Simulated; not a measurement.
# SrZrO3 (P4mm): band gap by G0W0 on LDA, part 2 of 2

How far does one-shot GW move the LDA gap of SrZrO3 (P4mm)?

LDA, then G0W0 on it, plane waves, PAW. Known limits of the many-body steps: finite bands, screening cutoff and k mesh; no spin-orbit coupling in G0W0.

So far. Step 2 (Bands along the symmetry lines): Over mesh and path the gap is 3.223 eV, from k = (0.000, 0.500, 0.500) to k = Γ. The least direct gap found is 3.591 eV, at k = Γ.

In doubt: masses and optical values from hybrid runs of this build are listed as unsure (in some of the runs), which bears on the screening that GW takes from such a start.

## 3. The quasiparticle correction

G0W0 replaces the xc potential by a self-energy built once from the orbitals of the start. Levels are corrected in the window of bands that the input names, at points of the mesh.

This step: G0W0 on LDA, plane waves, PAW; PAW set soft_1.

The input, input.yaml:

```yaml
crystal:
  lattice:
    - [4.176861, 0.0, 0.0]
    - [0.0, 4.176861, 0.0]
    - [0.0, 0.0, 4.274988]
  atoms:
    - { symbol: Sr, position: [0.5, 0.5, 0.558984] }
    - { symbol: Zr, position: [0.0, 0.0, 0.004599] }
    - { symbol: O, position: [0.0, 0.0, 0.479002] }
    - { symbol: O, position: [0.5, 0.0, 0.950708] }
    - { symbol: O, position: [0.0, 0.5, 0.950708] }
kpoints:
  mp_grid: { grid: [4, 4, 4] }
hamiltonian:
  xc: lda
  pseudopotentials: { kind: paw, paw: { folder: soft_1 }, xc_functional: pbe }
scf:
  occupations: { method: fixed }
gw:
  n_empty_bands: 590
  ecut_chi: 230.0
  qp_bands: [v2, c2]
  qp_kpoints: band_edges
  screening: { model: contour_deformation }
```

On the command line:

```
$ dft run input.yaml --threads 3 --pin off --max-ram 92160MiB --backend cuda --events-out ev --progress --plain --runs-dir out --devices 1 --max-vram 13GiB
```

Numbers of over 12 decimals in the logs are rounded to 6 here.

What it wrote:

```text
GPUs: using 1 of 1 available (devices: 1).
[...]
GPU FFT provider: cuFFT
GPU libraries: cuBLAS 13.8.2, cuFFT 12.4.0, cuSOLVER 12.3.4
Crystal: 5 atoms, lattice volume = 74.582 Å³
Basis set: ecut = 420 eV, 1407 PW (Γ)
Bands: 25, of which v1, the nominal top of the filled ones, is band 20 counted from 1 (19 counted from 0)
Symmetry: 8 space group operations
[...]
k-points: 18 of 64 (time reversal used)
[...]
GPU buffer pool allocated for 27000 grid points (all kernels)
[...]
SCF iter   1: F=—  HF=-9197.164175 eV  |F-HF|=—  |Δ(HF+E_count)|=         —  Δρ=5.83e-2  dr2=1.92e0  ethr=3.10e-3  ⟨swp⟩=5.4  Hψ=2167  notcnv=0  defer=35
[...]
SCF iter   8: F=-9196.697716 eV  HF=-9196.697716 eV  |F-HF|=3.91e-9  |Δ(HF+E_count)|=   2.21e-8  Δρ=8.82e-6  dr2=6.86e-8  ethr=2.50e-10  ⟨swp⟩=10.1  Hψ=2582  notcnv=0
SCF 1 converged in 8 iterations: F = -9196.697716 eV  dr2 = 6.86e-8
[...]
NSCF: frozen V_eff on 18 k-points, pencils in batches of 32, up to order 100
the band table was solved once the SCF had ended and its energy, with any forces and stress, was formed, with the checks that follow a solve (2160 applications of the Hamiltonian). They found nothing against the state; the energy, forces and stress were not computed again (output.eigenvalues in the input reference)
[...]
NSCF: frozen V_eff on 18 k-points
G₀W₀ screening: q 1/18
[... further progress lines ...]
SCF converged after 8 iterations
Free energy (F): -9196.697716 eV
[...]
Internal energy: -9196.697716 eV  (E = F + TS)
E sigma→0 (E₀):  -9196.697716 eV
Fermi energy:    7.982274 eV
[...]
--- Band table (eV; the first three rows and the last of 18) ---
  k-point 0: bands = [... 16 lower, 6.9719, 7.4424, 7.4424, 7.6166, 11.2023, 11.7886, 11.7886, 12.0404, ... 1 higher]
  k-point 1: bands = [... 16 lower, 6.5710, 6.5710, 7.5332, 7.5332, 11.3523, 12.6859, 12.6859, 13.1117, ... 1 higher]
  k-point 2: bands = [... 16 lower, 6.3121, 6.3304, 7.5597, 7.5597, 11.5248, 13.7024, 13.7024, 14.4292, ... 1 higher]
  k-point 17: bands = [... 16 lower, 4.8700, 7.8374, 7.9710, 7.9710, 14.0868, 14.0868, 14.2671, 14.2979, ... 1 higher]
--- G₀W₀: contour deformation, 7 samples at zero and on the imaginary axis and 2 off it, 64 q-points, 590 empty bands' worth ---
  eigenvalues of the whole cell's RPA ε∞ on this k-mesh (on a slab, of 1 + 4πα/V) = 4.3794, 4.3912, 4.3912; static W/v taken at q = 0 is 0.227928
  bands read: the sum over 610 bands ends inside a degenerate multiplet in 1 slot, whose members it reads at an even weight; the widest, k=1: bands 610 to 611 (counted from 1) at 1/2 each
  gw.qp_kpoints: band_edges: 15 of 18 stored k-points solved, in 1 pass; an edge of the gap read off the rows below is read off those points alone
    valence top: of the k-points left out ik 9 came nearest to being solved in a further pass, in band 20 (counted from 1, as in the quasiparticle table): it holds the edge there only if its correction is more favourable than any solved in that band by at least 0.496 eV; those differ by 0.102 eV
    conduction bottom: of the k-points left out ik 4 came nearest to being solved in a further pass, in band 21 (counted from 1, as in the quasiparticle table): it holds the edge there only if its correction is more favourable than any solved in that band by at least 1.135 eV; those differ by 0.116 eV
    ik  band        ε_KS         Σx   Σc(E_QP)       V_xc       Z   E_QP_lin       E_QP  E_QP is
     0    19      7.4424   -25.7053     4.0932   -20.8597  0.7449     6.6819     6.6900  root
     0    20      7.6166   -26.4778     4.2642   -21.4309  0.7458     6.8253     6.8339  root
     0    21     11.2023    -9.5170    -5.0324   -15.6753  0.8080    12.3419    12.3282  root
     0    22     11.7886   -10.3540    -4.8752   -16.3463  0.8011    12.9193    12.9057  root
     1    19      7.5332   -26.1569     4.2073   -21.1787  0.7448     6.7539     6.7624  root
     1    20      7.5332   -26.1569     4.2073   -21.1787  0.7448     6.7539     6.7624  root
     1    21     11.3523    -9.7105    -5.1175   -15.9690  0.8056    12.5077    12.4932  root
     1    22     12.6859   -11.2853    -5.0734   -17.5311  0.7868    13.8758    13.8582  root
     2    19      7.5597   -26.3342     4.2368   -21.3200  0.7455     6.7737     6.7823  root
     2    20      7.5597   -26.3342     4.2368   -21.3200  0.7455     6.7737     6.7823  root
     2    21     11.5248    -9.9807    -5.2272   -16.3674  0.8022    12.6999    12.6843  root
     2    22     13.7024   -12.4353    -5.5217   -19.2070  0.7660    14.9784    14.9524  root
     3    19      7.2939   -25.3704     4.0560   -20.5501  0.7444     6.5212     6.5297  root
     3    20      7.5623   -26.4418     4.2671   -21.3858  0.7460     6.7647     6.7734  root
     3    21     11.8036   -10.4479    -4.8935   -16.4629  0.8007    12.9390    12.9251  root
     3    22     12.2733   -10.4720    -4.8605   -16.4736  0.7971    13.4293    13.4144  root
     5    19      7.3627   -26.2136     4.2304   -21.1783  0.7469     6.5485     6.5579  root
     5    20      7.5206   -24.6333     4.1295   -19.7438  0.7367     6.7516     6.7606  root
     5    21     12.5336   -11.4430    -5.2296   -17.8567  0.7845    13.7364    13.7177  root
     5    22     13.7214   -10.7236    -5.5654   -17.5195  0.7800    14.9757    14.9518  root
     6    19      7.2375   -25.4073     4.1013   -20.5307  0.7437     6.4533     6.4623  root
     6    20      7.5013   -26.4557     4.3000   -21.3554  0.7457     6.6919     6.7010  root
     6    21     12.0316   -10.7456    -5.0768   -16.9733  0.7969    13.1979    13.1825  root
     6    22     13.0914   -10.9193    -4.7996   -16.8742  0.7869    14.2636    14.2466  root
     7    19      7.2507   -25.9949     4.2271   -20.9562  0.7458     6.4295     6.4392  root
     7    20      7.5273   -24.5961     4.1242   -19.7093  0.7369     6.7558     6.7648  root
     7    21     12.8604   -11.6401    -5.2186   -18.0542  0.7827    14.0751    14.0559  root
     7    22     13.4294    -9.9031    -5.1531   -16.2285  0.7901    14.6207    14.6016  root
     8    19      7.2604   -26.2977     4.2918   -21.1761  0.7469     6.4205     6.4307  root
     8    20      7.9823   -25.3422     4.1318   -20.4850  0.7372     7.2493     7.2570  root
     8    21     13.5128   -12.5887    -5.4330   -19.2551  0.7657    14.7711    14.7462  root
     8    22     13.7272   -12.6987    -5.4468   -19.3998  0.7649    15.0073    14.9814  root
    11    19      7.4255   -24.4443     4.1186   -19.5553  0.7373     6.6457     6.6551  root
    11    20      7.5664   -24.7583     4.1528   -19.8528  0.7361     6.8050     6.8138  root
    11    21     13.0541   -11.1643    -5.2468   -17.5909  0.7829    14.2534    14.2338  root
    11    22     13.7956   -11.0827    -5.4996   -17.8018  0.7770    15.0387    15.0151  root
    12    19      7.3524   -24.6406     4.1537   -19.7329  0.7367     6.5895     6.5985  root
    12    20      7.3902   -26.3980     4.3001   -21.2767  0.7472     6.5594     6.5690  root
    12    21     12.5436   -11.3760    -5.1539   -17.7201  0.7890    13.7514    13.7337  root
    12    22     13.3370   -11.8561    -5.1005   -18.1640  0.7766    14.5651    14.5444  root
[...]
15    19      7.2360   -26.5762     4.3697   -21.3469  0.7483     6.3658     6.3764  root
    15    20      7.7903   -25.2786     4.1516   -20.4064  0.7375     7.0621     7.0698  root
    15    21     13.4666   -12.6761    -5.2521   -19.1656  0.7694    14.7270    14.7040  root
    15    22     13.4666   -12.6761    -5.2521   -19.1656  0.7694    14.7270    14.7040  root
    16    19      7.4867   -24.5302     4.1373   -19.6250  0.7367     6.7096     6.7188  root
    16    20      7.8140   -25.3401     4.1553   -20.4654  0.7375     7.0871     7.0947  root
    16    21     13.7624   -11.6296    -5.2624   -18.1125  0.7748    15.0056    14.9829  root
    16    22     13.7624   -11.6296    -5.2624   -18.1125  0.7748    15.0056    14.9829  root
    17    19      7.9710   -25.3463     4.1365   -20.4852  0.7371     7.2389     7.2465  root
    17    20      7.9710   -25.3463     4.1365   -20.4852  0.7371     7.2389     7.2465  root
    17    21     14.0868    -8.1417    -4.7535   -14.0400  0.8094    15.2476    15.2316  root
    17    22     14.0868    -8.1417    -4.7535   -14.0400  0.8094    15.2476    15.2316  root
```

Elapsed: 57 s, on 1 × NVIDIA H100 80GB HBM3 (shared by 6 runs) with 3 threads of AMD EPYC 7R13 (Zen 3), shared host; peak memory 2.5 GiB.

This step gave:

```yaml
bands_summed: 610
rpa_eps_infinity_on_this_mesh_eigenvalues: 4.379, 4.391, 4.391
plane_waves_in_the_screening_matrix: 603
q_points_in_the_mesh: 64
g0w0_gap_over_the_corrected_points: 5.071 eV
k_of_the_valence_top: 0, -0.5, -0.5
k_of_the_conduction_bottom: 0, 0, 0
starting_gap_on_the_mesh: 3.220 eV
z_at_the_valence_top: 0.7372
z_at_the_conduction_bottom: 0.8080
least_direct_g0w0_gap_over_the_corrected_points: 5.494 eV
```

Over 15 of 18 irreducible mesh points the G0W0 gap is 5.071 eV, from k = (0.000, -0.500, -0.500) to k = Γ. The LDA gap of this run on the mesh is 3.220 eV. The two states that bound the G0W0 gap lie that far apart at the start, so the correction of the gap is 5.071 − 3.220 = +1.851 eV. The start of this run differs from the step before in mesh (6×6×6 and 4×4×4).

Labels follow the order of the start: v1 is the top filled band, c1 the lowest empty one; levels that stay degenerate share a row, the window can cut a multiplet, doubted levels are not marked in this list, bands outside the window were not corrected, and the list may be a part of the corrected levels. The levels before and after the correction (eV, zero at the valence-band top of each column):

```csv
,conduction bottom,valence top
Kohn-Sham,3.22,0.00
G0W0,5.07,0.00
```

```csv
,level,occupation,energy (eV)
Kohn-Sham,Γ v2,2,-0.540
Kohn-Sham,Γ v1,2,-0.366
Kohn-Sham,Γ c1,0,3.220
Kohn-Sham,Γ c2,0,3.806
Kohn-Sham,(0 -0.5 -0.5) v2,2,-0.722
Kohn-Sham,(0 -0.5 -0.5) v1,2,0.000
Kohn-Sham,(0 -0.5 -0.5) c1,0,5.531
Kohn-Sham,(0 -0.5 -0.5) c2,0,5.745
G0W0,Γ v2,2,-0.567
G0W0,Γ v1,2,-0.423
G0W0,Γ c1,0,5.071
G0W0,Γ c2,0,5.649
G0W0,(0 -0.5 -0.5) v2,2,-0.826
G0W0,(0 -0.5 -0.5) v1,2,0.000
G0W0,(0 -0.5 -0.5) c1,0,7.489
G0W0,(0 -0.5 -0.5) c2,0,7.724
```

The parts of the quasiparticle energy for the two states that bound the G0W0 gap, in eV on the run's own scale (QP = start + Σx + Σc − Vxc, with Σc at the quasiparticle energy):

```csv
edge,k,band,start,Σx,Σc,Vxc,Z,QP
valence top,"(0.000, -0.500, -0.500)",20,7.982,−25.342,4.132,−20.485,0.737,7.257
conduction bottom,Γ,21,11.202,−9.517,−5.032,−15.675,0.808,12.328
```

## 4. Spin-orbit coupling

This run has two-component orbitals with spin-orbit coupling.

This step: DFT, LDA with spin-orbit coupling, plane waves, PAW; PAW set soft_1.

The input, input.yaml:

```yaml
crystal:
  lattice:
    - [4.176861, 0.0, 0.0]
    - [0.0, 4.176861, 0.0]
    - [0.0, 0.0, 4.274988]
  atoms:
    - { symbol: Sr, position: [0.5, 0.5, 0.558984] }
    - { symbol: Zr, position: [0.0, 0.0, 0.004599] }
    - { symbol: O, position: [0.0, 0.0, 0.479002] }
    - { symbol: O, position: [0.5, 0.0, 0.950708] }
    - { symbol: O, position: [0.0, 0.5, 0.950708] }
kpoints:
  mp_grid: { grid: [6, 6, 6] }
  band_path:
    path:
      - [0.0, 0.0, 0.0]
      - [0.0, 0.5, 0.0]
      - [0.5, 0.5, 0.0]
      - [0.0, 0.0, 0.5]
      - [0.0, 0.5, 0.5]
      - [0.5, 0.5, 0.5]
    npoints: 1
hamiltonian:
  xc: lda
  pseudopotentials: { kind: paw_fr, paw: { folder: soft_1 }, xc_functional: pbe }
scf:
  occupations: { method: fixed }
  n_extra_bands: 10
magnetization:
  noncollinear: true
  spin_orbit: true
output:
  eigenvalues: true
  write_density: true
  write_potential: true
  elf: true
  volumetric_format: npy
```

What it wrote:

```text
[...]
GPUs: using 1 of 1 available (devices: 1).
[...]
non-collinear run that drives no moment, with spin-orbit: no starting moment large enough to seed its density (crystal.atoms[].spin), no starting occupations that ask for one, no magnetisation constraint and no magnetic field, so the semilocal B_xc is pinned to zero
[...]
GPU FFT provider: cuFFT
GPU libraries: cuBLAS 13.8.2, cuFFT 12.4.0, cuSOLVER 12.3.4
Crystal: 5 atoms, lattice volume = 74.582 Å³
Basis set: ecut = 420 eV, 1407 PW (Γ)
Bands: 50, of which v1, the nominal top of the filled ones, is band 40 counted from 1 (39 counted from 0)
Symmetry: 8 space group operations + 8 with time reversal
[...]
k-points: 40 of 216 (time reversal used)
Projection manifold: j_resolved (fully-relativistic pseudo-atomic orbitals)
[...]
GPU buffer pool allocated for 27000 grid points (all kernels)
[...]
SCF iter   1: F=—  HF=-9198.580388 eV  |F-HF|=—  |Δ(HF+E_count)|=         —  Δρ=5.80e-2  dr2=1.90e0  dr2_m=0.00e0 (ungated)  ethr=3.10e-3  |M|=0.00e0 ∫|m|=0.00e0 μB  |m|>n=0.0e0 m-floor=0.0e0 τ_xc=0.0e0  β_m=0.30  ⟨swp⟩=7.4  Hψ=9689  notcnv=0  defer=195
[...]
spin=Noncollinear: Resta preconditioning applied to the charge; magnetization (m_x, m_y, m_z) channels mix plain (no charge-response kernel on spin).
SCF iter   2: F=—  HF=-9198.289334 eV  |F-HF|=—  |Δ(HF+E_count)|=   2.91e-1  Δρ=3.35e-2  dr2=7.68e-1  dr2_m=0.00e0 (ungated)  ethr=3.10e-3  |M|=0.00e0 ∫|m|=0.00e0 μB  |m|>n=0.0e0 m-floor=0.0e0 τ_xc=0.0e0  β_m=0.49  ⟨swp⟩=3.2  Hψ=3502  notcnv=0  defer=186
[...]
SCF iter   9: F=-9198.118637 eV  HF=-9198.118637 eV  |F-HF|=4.52e-9  |Δ(HF+E_count)|=   2.68e-9  Δρ=4.18e-6  dr2=1.26e-8  dr2_m=0.00e0 (ungated)  ethr=2.50e-10  |M|=0.00e0 ∫|m|=0.00e0 μB  |m|>n=0.0e0 m-floor=0.0e0 τ_xc=0.0e0  ⟨swp⟩=17.8  Hψ=11022  notcnv=0
SCF 1 converged in 9 iterations: F = -9198.118637 eV  dr2 = 1.26e-8
[...]
SCF converged after 9 iterations
Magnetization: |M| = 0.0000 μB,  M = (+0.0000, +0.0000, +0.0000) μB
Absolute magnetization: 0.0000 μB (∫|m|)
  site 0: m = (+0.0000, +0.0000, +0.0000) μB, |m| = 0.0000 μB  (R = 1.10 Å)
  site 1: m = (+0.0000, +0.0000, +0.0000) μB, |m| = 0.0000 μB  (R = 0.84 Å)
  site 2: m = (+0.0000, +0.0000, +0.0000) μB, |m| = 0.0000 μB  (R = 0.84 Å)
  site 3: m = (+0.0000, +0.0000, +0.0000) μB, |m| = 0.0000 μB  (R = 0.87 Å)
  site 4: m = (+0.0000, +0.0000, +0.0000) μB, |m| = 0.0000 μB  (R = 0.87 Å)
Free energy (F): -9198.118637 eV
[...]
Internal energy: -9198.118637 eV  (E = F + TS)
E sigma→0 (E₀):  -9198.118637 eV
Fermi energy:    7.977375 eV
[...]
--- Band table (eV; the first three rows and the last of 40) ---
  k-point 0: bands = [... 36 lower, 7.4701, 7.4701, 7.6184, 7.6184, 11.1997, 11.1997, 11.7573, 11.7573, ... 6 higher]
  k-point 1: bands = [... 36 lower, 7.4675, 7.4675, 7.5390, 7.5390, 11.2730, 11.2730, 12.2001, 12.2001, ... 6 higher]
  k-point 2: bands = [... 36 lower, 7.5029, 7.5029, 7.5912, 7.5912, 11.4339, 11.4339, 13.1331, 13.1331, ... 6 higher]
  k-point 39: bands = [... 36 lower, 7.9610, 7.9610, 7.9719, 7.9719, 14.0813, 14.0813, 14.0865, 14.0865, ... 6 higher]
```

Run time: 15 s. Hardware: 1 × NVIDIA H100 80GB HBM3 (shared by 6 runs) with 3 threads; peak memory 1 GiB.

This step gave:

| Item | Value |
| --- | --- |
| gap | 3.222 eV |
| valence top at | R |
| conduction bottom at | Γ |
| least direct gap | 3.581 eV |

Over mesh and listed points the gap is 3.222 eV, from k = (0.000, 0.500, 0.500) to k = Γ. The least direct gap found is 3.581 eV, at k = Γ. LDA+SOC against LDA: 3.222 − 3.223 = −0.001 eV, with the same mesh, set of files (read in its fully relativistic form for the spin-orbit run) and cutoff, and both edges at the same k points. The spin-orbit run sees mesh and listed points alone, so its gap is an upper bound: the coupling can move an edge off these points, the more so as this crystal has no centre of inversion, and the change over the zone, its sign included where it is small, is not known.

## 5. Side by side

Each gap is the least one over the points named; times are wall times on shared hosts, not benchmarks. A G0W0 time includes the run's own self-consistent start. Runs with listed points see these and the mesh alone, so an edge that moves elsewhere is missed. Rows marked * are further runs, not shown as steps, whose inputs differ from the G0W0 step on the same start in the columns given; solver thresholds can differ too. Symmetry makes (0.000, 0.500, 0.500) and (0.000, -0.500, -0.500) one point.

```csv
level,mesh,"files, cutoff","bands summed, screening",points,gap (eV),valence top,conduction bottom,least direct gap (eV),time
LDA,6×6×6,"soft_1 PAW, 420 eV",-,mesh and path,3.223,"(0.000, 0.500, 0.500)",Γ,3.591,9.6 s
LDA+SOC,6×6×6,"soft_1 PAW, 420 eV",-,mesh and listed points,3.222,"(0.000, 0.500, 0.500)",Γ,3.581,15 s
G0W0@LDA*,4×4×4,"soft_1 PAW, 420 eV","117, 69 eV",15 of 18 irreducible mesh points,4.958,"(0.000, -0.500, -0.500)",Γ,5.311,18 s
G0W0@LDA*,4×4×4,"soft_1 PAW, 420 eV","294, 138 eV",15 of 18 irreducible mesh points,4.984,"(0.000, -0.500, -0.500)",Γ,5.382,29 s
G0W0@LDA,4×4×4,"soft_1 PAW, 420 eV","610, 230 eV",15 of 18 irreducible mesh points,5.071,"(0.000, -0.500, -0.500)",Γ,5.494,57 s
G0W0@LDA*,4×4×4,"soft_1 PAW, 420 eV","294, 138 eV, plasmon pole",15 of 18 irreducible mesh points,4.962,"(0.000, -0.500, -0.500)",Γ,5.356,27 s
```

## 6. Results

```yaml
lda_gap_over_mesh_and_path: 3.223 eV, from k = (0.000, 0.500, 0.500) to k = Γ
g0w0_lda_gap_over_15_of_18_irreducible_mesh_points: 5.071 eV, from k = (0.000, -0.500, -0.500) to k = Γ
lda_soc_gap_over_mesh_and_listed_points: 3.222 eV
gw_settings: 4×4×4 mesh, 590 empty bands, screening to 230 eV, PAW set soft_1 files
known_limits: finite bands, screening cutoff and k mesh; no spin-orbit coupling in G0W0
```

What this shows: Over 15 of 18 irreducible mesh points the G0W0 gap is 5.071 eV, from k = (0.000, -0.500, -0.500) to k = Γ. The LDA gap of this run on the mesh is 3.220 eV. The two states that bound the G0W0 gap lie that far apart at the start, so the correction of the gap is 5.071 − 3.220 = +1.851 eV. The valence state moves by 7.257 − 7.982 = −0.725 eV and the conduction state by 12.328 − 11.202 = +1.126 eV, on the run's own scale; with 117 bands the edge states move by −0.211 and +1.527 eV, so the split between the edges depends on the bands and cutoff. Both edges that LDA shows over mesh and path lie at k points where levels were corrected. Levels at other points were not corrected, so a lower G0W0 gap elsewhere in the zone is not ruled out. From 117 bands and 69 eV to 610 bands and 230 eV the gap moves by 5.071 − 4.958 = +0.113 eV (rung by rung 4.958, 4.984, 5.071 eV); bands and screening cutoff rise together, so their parts are not told apart. A line in one over the bands through the two highest rungs gives 5.071 + (5.071 − 4.984) × 294 / (610 − 294) = 5.152 eV, and through the pair below 4.984 + (4.984 − 4.958) × 117 / (294 − 117) = 5.001 eV. The two differ by 0.151 eV, not under the 0.030 eV asked, so the law does not hold well over these rungs and the limit is not known. With the plasmon pole model in place of the contour deformation model and all else as in the G0W0@LDA row with 294 bands, the gap differs by 4.962 − 4.984 = −0.022 eV. G0W0 on other starts in this series, not shown as steps and not all at these settings: 5.505 eV on HSE06 (4×4×4, soft_1 PAW, 294 bands, 138 eV) and 5.740 eV on PBE0 (4×4×4, soft_1 PAW, 294 bands, 138 eV). LDA+SOC against LDA: 3.222 − 3.223 = −0.001 eV, with the same mesh, set of files (read in its fully relativistic form for the spin-orbit run) and cutoff, and both edges at the same k points. The spin-orbit run sees mesh and listed points alone, so its gap is an upper bound: the coupling can move an edge off these points, the more so as this crystal has no centre of inversion, and the change over the zone, its sign included where it is small, is not known. What spin-orbit coupling does to the G0W0 levels was not computed, so no sum with the G0W0 gap is formed. The G0W0 runs are scalar-relativistic. No pair of G0W0 runs that differ in the mesh alone is shown (4×4×4 is a supercell whose nearest images lie 17 Å apart), so the error from the mesh is not known here. G0W0@LDA runs of this series with other atomic data on the same mesh, not shown as steps, give 4.995 eV (hard PAW, 930 eV, 294 bands, screening to 138 eV; the table's row with the same empty bands and screening cutoff has 4.984 eV); where bands and cutoffs differ too, the part of the files is not isolated.

[Paths, hosts, dates, memory and timing lines, banners, echoed tables and standing remarks are left out of the program output.]

[Logs are printed without paths, hosts, clocks, repeated set-up lines and the standing remarks that a program may print on its own settings, such as how far it seeks lower states.]

[Runs of the session that timed out or met a known fault of the program may be left out.]

[Cells called generated may have been cut or substituted from an entry of the Crystallography Open Database or the Materials Project.]

[Hosts, paths, dates, database ids (printed as entryN), source tags and the programs' standing remarks are cut or masked in the printed files.]

[Where an RPA ε∞ is given, it is that of the G0W0 mesh and is not shown converged in it. Names of k-points follow the symmetry that the program found, which can be lower than the space group named. Band edges on a path are those of the sampled points; other points can move an edge, and change direct to indirect where valleys lie close.]

[Hybrid gaps are those of their k-mesh and are not shown converged in it.]
